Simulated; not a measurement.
## Cu2O (Cuprite, Pn-3m): mode 9 T1u against volume, fitted and tested on a withheld row

The database entry behind the starting cell differs from later determinations by our own check (0.1 to 0.3 % short, probably kX units), so it need not match the best structure at ambient conditions.

System: Cu2O (Cuprite, Pn-3m), 2 O and 4 Cu in the cell. From the study “Cu2O (Cuprite, Pn-3m): zone-centre modes under pressure”.

Method: DFT LDA, scalar-relativistic, plane waves, PAW; PAW set soft_1. Settings shared by all rows: cutoff 420 eV. With the field response the log warns that the k mesh is coarse for the force constants too, so the frequencies are to be taken as unconverged. These are harmonic frequencies at zero temperature: anharmonic shifts, linewidths and thermal expansion are left out. The PAW files were made for PBE; the program adapts parts of them to the functional of the run, but their partial waves stay those of PBE, an approximation that was not tested in this session. Only the zone centre was solved, so an instability at another wavevector cannot show here.

Without the LO-TO term; each mode is tracked from rest by its pattern, and modes that stay within 0.3 cm⁻¹ of each other stand once; shape and atoms are relaxed in each cell where symmetry leaves them free.

The table, with one value held back:

| volume (Å³/atom) | mode 9 T1u (cm⁻¹) |
| --- | --- |
| 10.836 | ? |
| 11.077 | 134.52 |
| 11.318 | 140.47 |
| 11.558 | 145.27 |
| 11.799 | 149.13 |
| 11.92 | 150.74 |
| 12.04 | 152.17 |
| 12.281 | 154.53 |
| 12.522 | 156.32 |
| 12.762 | 157.56 |

Q: Fit the rows given and predict the mode 9 T1u at volume = 10.836 Å³/atom.

**Law.** A mode obeys ln ω = const − γ ln V where its Grüneisen parameter γ is constant; over this range γ drifts, so a cubic in u = ln(V/11.92) is fitted. In symbols, ln ω = c0 + c1 u + c2 u² + c3 u³, with mode 9 T1u in cm⁻¹.

**Fit.** Least squares on 9 rows gives c0 = 5.01575, c1 = 0.99581, c2 = -6.30507 and c3 = 17.6476.

| volume (Å³/atom) | ln ω | computed | fit | computed − fit |
| --- | --- | --- | --- | --- |
| 11.077 | 4.9017 | 134.52 | 134.535 | -0.015 |
| 11.318 | 4.9450 | 140.47 | 140.436 | 0.034 |
| 11.558 | 4.9786 | 145.27 | 145.260 | 0.010 |
| 11.799 | 5.0048 | 149.13 | 149.144 | -0.014 |
| 11.92 | 5.0156 | 150.74 | 150.769 | -0.029 |
| 12.04 | 5.0250 | 152.17 | 152.187 | -0.017 |
| 12.281 | 5.0404 | 154.53 | 154.519 | 0.011 |
| 12.522 | 5.0519 | 156.32 | 156.275 | 0.045 |
| 12.762 | 5.0598 | 157.56 | 157.584 | -0.024 |

At u = 0 the slope gives γ = −c1 = -0.996, and γ changes by −2 c2 = 12.6 per unit of ln V.

**Prediction.** At volume = 10.836 Å³/atom, the fit gives ln ω = 4.8482, so the law predicts 127.510 cm⁻¹. The computed value is 127.07 cm⁻¹, 0.440 below the prediction (0.3 % of it). The row lies beyond the fitted rows, so this is an extrapolation.

So the prediction fails: the law follows the fitted rows but not this one.

Wall times in the study that this comes from, which may hold more runs than are used here (LDA, Cu2O, 6 atoms, cutoff 420 eV), all on 8 threads of AMD EPYC 7B13 (Zen 3), shared host:

| run | k-mesh | runs | wall time |
| --- | --- | --- | --- |
| cell relaxation | 6×6×6 | 1 | 3.7 s |
| cell relaxation | 8×8×8 | 2 | 2.4 to 4.4 s each |
| DFPT phonons and Raman tensors | 8×8×8 | 1 | 4 min |
| SCF | 8×8×8 | 9 | 1.2 to 1.5 s each |
| DFPT phonons | 8×8×8 | 9 | 54 to 61 s each |

[Hosts, paths, dates, database ids (printed as entryN), source tags and the programs' standing remarks are cut or masked in the printed files.]
